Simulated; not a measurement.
# ZnF2 (model structure): accuracy against cost in an optics calculation

Aim: the cheapest settings that give the static response of ZnF2 (model structure) within 1 % of the best run.

Method: DFT, PBE, plane-wave PAW, default files, scalar-relativistic, independent-particle optical response without local fields.

Most raw output is cut from this account.

### Step 1. The starting structure

The cell holds 3 atoms: 1 Zn and 2 F. Its edges and angles: a = 2.781 Å, b = 2.781 Å, c = 27.809 Å, α = 90.0°, β = 90.0°, γ = 90.0°. All Cl replaced by F in a single layer of ZnCl2. Vacuum lies along c. The height across the vacuum is the one that the program set for its solve, not the one typed.

As a file:

```cif
data_structure
_symmetry_space_group_name_H-M 'P 1'
_symmetry_Int_Tables_number 1
_cell_length_a 2.7807
_cell_length_b 2.7807
_cell_length_c 27.8094
_cell_angle_alpha 90.000
_cell_angle_beta 90.000
_cell_angle_gamma 90.000
_cell_volume 215.03
loop_
_atom_site_label
_atom_site_type_symbol
_atom_site_fract_x
_atom_site_fract_y
_atom_site_fract_z
_atom_site_occupancy
Zn1 Zn 0.00000 0.00000 0.33563 1
F2 F 0.50000 0.00000 0.37168 1
F3 F 0.00000 0.50000 0.29959 1
```

### Step 2. Relaxation

Spectra hang on bond lengths, so the cell is first brought to its minimum.

The input, input.yaml:

```yaml
crystal:
  lattice:
    - [2.78067485, 0.0, 0.0]
    - [0.0, 2.78067485, 0.0]
    - [0.0, 0.0, 18.6675]
  atoms:
    - { symbol: Zn, position: [0.0, 0.0, 0.5] }
    - { symbol: F, position: [0.5, 0.0, 0.55369536] }
    - { symbol: F, position: [0.0, 0.5, 0.44630464] }
  periodic: [true, true, false]
kpoints:
  mp_grid: { grid: [8, 8, 1] }
scf:
  occupations: { method: fermi_dirac, width: 0.05 }
hamiltonian:
  xc: pbe
  pseudopotentials: { kind: paw }
output:
  forces: true
  stress: true
relax:
  f_tol: 0.02
  max_steps: 50
  cell: {}
```

The run is started by

```sh
$ dft run input.yaml --threads 4 --pin off --max-ram 8192MiB --backend cpu --events-out ev --progress --plain --runs-dir out
```

It took 36 s on 4 threads of Arm Neoverse N1, shared host; peak memory 0.52 GiB.

The relaxation ends with a largest force component of 6.1e-4 eV/Å.

### Step 3. Ground state and bands

First the ground state: is it a metal or has it a gap?

The input, input.yaml:

```yaml
crystal:
  lattice:
    - [3.4058883806, 0.0, 0.0]
    - [0.0, 3.4058883806, 0.0]
    - [0.0, 0.0, 16.84]
  atoms:
    - { symbol: Zn, position: [0.0, 0.0, 0.5] }
    - { symbol: F, position: [0.5, 0.0, 0.5544917511] }
    - { symbol: F, position: [0.0, 0.5, 0.4455082489] }
kpoints:
  mp_grid: { grid: [7, 7, 1] }
  band_path:
    path: [[0.5, 0.5, 0.0], [0.0, 0.0, 0.0], [0.0, 0.5, 0.0], [0.5, 0.5, 0.0]]
    npoints: 16
scf:
  occupations: { method: fermi_dirac, width: 0.05 }
  n_extra_bands: 7
hamiltonian:
  xc: pbe
  pseudopotentials: { kind: paw }
output:
  forces: true
  stress: true
  populations: true
  write_bands: true
```

It took 4.3 s on 4 threads; peak memory 0.44 GiB.

There is a gap, 4.45 eV on the path, so no carriers' term is needed.

### Step 4. Spectrum

With the density converged, the vertical transitions are summed over the zone.

input.yaml, the sections that differ from step 3:

```yaml
kpoints:
  mp_grid: { grid: [7, 7, 1] }
scf:
  occupations: { method: fixed }
output:
  optics:
    e_range: [0, 15]
    de: 0.05
    sigma: 0.15
    nscf_kmesh: { grid: [16, 16, 1] }
    bands: { spectra_wanted_up_to: 15 }
# crystal, hamiltonian: as in step 3
```

Run time: 33 s. Hardware: 4 threads; peak memory 0.8 GiB; 2.1 min of CPU time.

Absorbance of the free sheet, E ∥ x or y against photon energy; read off at these points:

| photon energy (eV) | absorbance of the free sheet, E ∥ x or y (%) |
| --- | --- |
| 4.00 | 0 |
| 4.50 | 0.165 |
| 4.90 | 1.28 |
| 5.00 | 1.25 |
| 5.50 | 1.07 |
| 6.00 | 0.952 |
| 6.50 | 0.902 |
| 7.00 | 0.915 |
| 7.50 | 1.08 |
| 7.90 | 1.74 |
| 8.00 | 1.64 |
| 8.50 | 1.18 |
| 9.00 | 2.48 |
| 9.50 | 3.02 |
| 10.00 | 2.87 |
| 10.50 | 2.99 |
| 11.00 | 4.36 |
| 11.50 | 3.81 |
| 12.00 | 3.16 |
| 12.50 | 3.00 |
| 13.00 | 2.97 |
| 13.50 | 3.18 |
| 14.00 | 3.31 |
| 14.50 | 3.96 |
| 15.00 | 4.61 |

### Step 5. K-mesh of the sum at mesh points

A plain sum over mesh points converges slowly, because sharp features of the joint density of states are sampled at few places.

input.yaml: that of step 4 with these lines changed.

```diff
@@ -21,3 +21,4 @@
     sigma: 0.15
-    nscf_kmesh: { grid: [16, 16, 1] }
+    nscf_kmesh: { grid: [7, 7, 1] }
+    kdotp_interpolation: "off"
     bands: { spectra_wanted_up_to: 15 }
```

The other runs of the series differ from it in this setting alone.

| k-mesh of the sum at mesh points | static polarisability along x (Å) | against the last (%) | curve against the last (%) | time | memory (GiB) |
| --- | --- | --- | --- | --- | --- |
| 7×7×1 | 0.428 | +0.01 | 20.3 | 6.9 s | 0.43 |
| 9×9×1 | 0.428 | +0.00 | 12.9 | 8.8 s | 0.45 |
| 11×11×1 | 0.428 | +0.00 | 10.6 | 11 s | 0.48 |
| 16×16×1 | 0.428 | +0.00 | 5.4 | 21 s | 0.65 |
| 21×21×1 | 0.428 | +0.00 | 2.3 | 29 s | 0.8 |
| 28×28×1 | 0.428 | +0.00 | 0.0 | 52 s | 1.2 |

The curve's departure is the area between Im ε of a run and of the last, over the area under the last, as far as both reach. Times are for 4 threads of Arm Neoverse N1, shared host.

The absorbance of the free sheet has structure finer than the step of the table below, so its rows give means over 0.5 eV, whole bins alone (the curve runs from 0 to 15 eV). Peaks (eV: height): 7×7×1 9.60: 3.90, 10.10: 3.70, 10.50: 3.71, 11.05: 5.24, 11.55: 4.66, 13.05: 3.73, 14.20: 4.36; 16×16×1 4.85: 1.32, 7.85: 1.83, 11.00: 4.46; 28×28×1 7.90: 1.76, 11.05: 4.42, 14.45: 4.15.

The runs together. Absorbance of the free sheet against photon energy; means over each step:

| photon energy (eV) | 7×7×1 (%) | 16×16×1 (%) | 28×28×1 (%) |
| --- | --- | --- | --- |
| 4.0 | 4.3e-5 | 3.2e-5 | 4.0e-5 |
| 4.5 | 0.397 | 0.342 | 0.345 |
| 5.0 | 1.30 | 1.22 | 1.22 |
| 5.5 | 0.963 | 1.04 | 1.07 |
| 6.0 | 0.987 | 0.956 | 0.959 |
| 6.5 | 0.960 | 0.929 | 0.900 |
| 7.0 | 0.633 | 0.944 | 0.924 |
| 7.5 | 1.36 | 1.13 | 1.15 |
| 8.0 | 1.37 | 1.54 | 1.56 |
| 8.5 | 1.40 | 1.26 | 1.26 |
| 9.0 | 2.69 | 2.50 | 2.48 |
| 9.5 | 2.86 | 3.06 | 3.07 |
| 10.0 | 2.99 | 2.93 | 2.91 |
| 10.5 | 3.04 | 3.03 | 3.06 |
| 11.0 | 4.01 | 3.99 | 4.00 |
| 11.5 | 3.92 | 3.84 | 3.80 |
| 12.0 | 2.82 | 3.27 | 3.24 |
| 12.5 | 3.27 | 2.96 | 2.99 |
| 13.0 | 3.17 | 2.99 | 2.95 |
| 13.5 | 2.67 | 3.12 | 3.09 |
| 14.0 | 3.41 | 3.25 | 3.33 |
| 14.5 | 3.86 | 3.90 | 3.85 |

Even the cheapest run, 7×7×1, lies within 1 % of the last. The whole curve is within 5 % from 21×21×1 on.

### Step 6. K-mesh with k·p interpolation

Interpolation inside the mesh's cells should converge on much coarser meshes.

input.yaml: that of step 5 with these lines changed.

```diff
@@ -21,4 +21,3 @@
     sigma: 0.15
-    nscf_kmesh: { grid: [7, 7, 1] }
-    kdotp_interpolation: "off"
+    nscf_kmesh: { grid: [6, 6, 1] }
     bands: { spectra_wanted_up_to: 15 }
```

The other runs of the series differ from it in this setting alone.

| k-mesh with k·p interpolation | static polarisability along x (Å) | against the last (%) | curve against the last (%) | time | memory (GiB) |
| --- | --- | --- | --- | --- | --- |
| 6×6×1 | 0.4281 | +0.03 | 0.1 | 10 s | 0.63 |
| 8×8×1 | 0.428 | +0.00 | 0.1 | 14 s | 0.65 |
| 12×12×1 | 0.4279 | -0.02 | 0.1 | 22 s | 0.71 |
| 16×16×1 | 0.428 | -0.01 | 0.1 | 33 s | 0.8 |
| 22×22×1 | 0.428 | +0.00 | 0.0 | 49 s | 1.1 |

Times are for 4 threads of Arm Neoverse N1, shared host.

The runs together. Absorbance of the free sheet against photon energy; read off at these points:

| photon energy (eV) | 6×6×1 (%) | 12×12×1 (%) | 22×22×1 (%) |
| --- | --- | --- | --- |
| 4.00 | 0 | 0 | 0 |
| 4.50 | 0.164 | 0.165 | 0.166 |
| 4.90 | 1.28 | 1.28 | 1.28 |
| 5.00 | 1.25 | 1.25 | 1.24 |
| 5.50 | 1.07 | 1.07 | 1.07 |
| 6.00 | 0.951 | 0.952 | 0.952 |
| 6.50 | 0.902 | 0.902 | 0.902 |
| 7.00 | 0.916 | 0.916 | 0.915 |
| 7.50 | 1.08 | 1.09 | 1.09 |
| 7.90 | 1.74 | 1.74 | 1.74 |
| 8.00 | 1.64 | 1.64 | 1.65 |
| 8.50 | 1.18 | 1.18 | 1.18 |
| 9.00 | 2.48 | 2.48 | 2.48 |
| 9.50 | 3.03 | 3.03 | 3.02 |
| 10.00 | 2.87 | 2.87 | 2.87 |
| 10.50 | 3.00 | 3.00 | 2.99 |
| 11.00 | 4.36 | 4.35 | 4.36 |
| 11.50 | 3.82 | 3.81 | 3.81 |
| 12.00 | 3.16 | 3.16 | 3.16 |
| 12.50 | 3.01 | 3.00 | 3.00 |
| 13.00 | 2.97 | 2.97 | 2.96 |
| 13.50 | 3.18 | 3.18 | 3.18 |
| 14.00 | 3.32 | 3.32 | 3.32 |
| 14.50 | 3.97 | 3.96 | 3.96 |
| 15.00 | 4.63 | 4.62 | 4.61 |

Even the cheapest run, 6×6×1, lies within 1 % of the last. The whole curve is within 5 % from 6×6×1 on.

### Step 7. Number of bands

Each empty band adds transitions at higher energy and a little to the static response.

input.yaml: that of step 6 with these lines changed.

```diff
@@ -21,3 +21,3 @@
     sigma: 0.15
-    nscf_kmesh: { grid: [6, 6, 1] }
-    bands: { spectra_wanted_up_to: 15 }
+    nscf_kmesh: { grid: [16, 16, 1] }
+    bands: { spectra_wanted_up_to: 6 }
```

The other runs of the series differ from it in this setting alone.

| number of bands | polarisability from the summed bands alone (angstrom) | against the last (%) | time | memory (GiB) |
| --- | --- | --- | --- | --- |
| 18 bands | 0.2409 | -41.76 | 23 s | 0.64 |
| 24 bands | 0.3011 | -27.21 | 26 s | 0.69 |
| 39 bands | 0.3547 | -14.24 | 33 s | 0.8 |
| 81 bands | 0.3934 | -4.89 | 58 s | 1.1 |
| 166 bands | 0.4136 | +0.00 | 2.4 min | 1.7 |

Times are for 4 threads of Arm Neoverse N1, shared host.

The runs together. Absorbance of the free sheet, 18 bands = 39 bands = 166 bands against photon energy; read off at these points:

| photon energy (eV) | absorbance of the free sheet, 18 bands = 39 bands = 166 bands (%) |
| --- | --- |
| 4.000 | 0 |
| 4.250 | 5.5e-4 |
| 4.500 | 0.165 |
| 4.750 | 1.14 |
| 4.900 | 1.28 |
| 5.000 | 1.25 |
| 5.250 | 1.15 |
| 5.500 | 1.07 |
| 5.750 | 1.00 |
| 6.000 | 0.952 |
| 6.250 | 0.922 |

The last two runs still differ by 4.9 %, so the number of bands isn't converged to 1 % within this series. With the program's estimate for the higher bands added, the runs give 0.4279 to 0.4282, so the estimate removes most of this error.

### Step 8. Basis size

The basis has to describe filled and empty states alike.

input.yaml: that of step 7 with these lines changed.

```diff
@@ -16,2 +16,4 @@
   pseudopotentials: { kind: paw }
+basis:
+  ecutwfc: 230.0
 output:
@@ -22,2 +24,2 @@
     nscf_kmesh: { grid: [16, 16, 1] }
-    bands: { spectra_wanted_up_to: 6 }
+    bands: { spectra_wanted_up_to: 15 }
```

The other runs of the series differ from it in this setting alone.

| basis size | static polarisability along x (Å) | against the last (%) | curve against the last (%) | time | memory (GiB) |
| --- | --- | --- | --- | --- | --- |
| 230 eV | 0.3954 | -7.59 | 19.1 | 17 s | 0.6 |
| 290 eV | 0.419 | -2.09 | 4.4 | 22 s | 0.65 |
| 360 eV | 0.4273 | -0.15 | 0.7 | 28 s | 0.73 |
| 420 eV | 0.428 | +0.01 | 0.3 | 33 s | 0.8 |
| 520 eV | 0.4279 | +0.00 | 0.0 | 48 s | 0.96 |
| 670 eV | 0.4279 | +0.00 | 0.0 | 68 s | 1.2 |

Times are for 4 threads of Arm Neoverse N1, shared host.

From 360 eV on, the result stays within 1 % of the last run, at 41 % of its time. The whole curve is within 5 % from 290 eV on.

### Step 9. K-mesh of the static perturbation run

This series holds local fields and the functional's kernel, unlike the sums above. Perturbation theory needs no empty bands, but the field response converges with the mesh more slowly than the energy.

The input, input.yaml:

```yaml
crystal:
  lattice:
    - [3.4058883806, 0.0, 0.0]
    - [0.0, 3.4058883806, 0.0]
    - [0.0, 0.0, 16.84]
  atoms:
    - { symbol: Zn, position: [0.0, 0.0, 0.5] }
    - { symbol: F, position: [0.5, 0.0, 0.5544917511] }
    - { symbol: F, position: [0.0, 0.5, 0.4455082489] }
  periodic: [true, true, false]
kpoints:
  mp_grid: { grid: [5, 5, 1] }
scf:
  occupations: { method: fixed }
hamiltonian:
  xc: pbe
  pseudopotentials: { kind: paw }
dielectric:
  field_mesh: kpoints
```

The other runs of the series differ from it in this setting alone.

| k-mesh of the static perturbation run | static polarisability along x (Å) | against the last (%) | time | memory (GiB) |
| --- | --- | --- | --- | --- |
| 5×5×1 | 0.4092 | -0.20 | 18 s | 0.69 |
| 6×6×1 | 0.4098 | -0.05 | 25 s | 0.79 |
| 8×8×1 | 0.4099 | -0.02 | 41 s | 1 |
| 11×11×1 | 0.41 | +0.00 | 74 s | 1.4 |

Times are for 4 threads of Arm Neoverse N1, shared host.

Even the cheapest run, 5×5×1, lies within 1 % of the last.

### Step 10. Outcome

- k-mesh of the sum at mesh points: 7×7×1 (0.4280 Å, 6.9 s)
- k-mesh with k·p interpolation: 6×6×1 (0.4281 Å, 10 s)
- number of bands: not converged (0.4136 angstrom, 2.4 min)
- basis size: 360 eV (0.4273 Å, 28 s)
- k-mesh of the static perturbation run: 5×5×1 (0.4092 Å, 18 s)

Settings that hold the static response within 1 %: basis size: 360 eV; k-mesh of the static perturbation run: 5×5×1; k-mesh with k·p interpolation: 6×6×1; k-mesh of the sum at mesh points: 7×7×1. Not converged here: number of bands (summed bands alone). The static response is most sensitive to the number of bands (summed bands alone), where the cheapest run is off by 41.8 %. For the whole curve within 5 %: k-mesh of the sum at mesh points: 21×21×1; k-mesh with k·p interpolation: 6×6×1; basis size: 290 eV. Converging each setting alone doesn't prove that they hold together. Convergence concerns the numerics only. In the base spectrum excitons and phonon-assisted transitions are missing, and so are local fields; PBE gaps are as a rule too small, which pulls the onset down and the polarisability up. In the base run ε includes the program's bounded estimate of what the bands above those summed add. In the base run the cell is 16.8 Å high, and the in-plane polarisability is (ε − 1) times that height over 4π; a run in another cell uses its own height.

[Logs are printed without paths, hosts, clocks, repeated set-up lines and the standing remarks that a program may print on its own settings, such as how far it seeks lower states.]

[Hosts, paths, dates, database ids (printed as entryN), source tags and the programs' standing remarks are cut or masked in the printed files.]
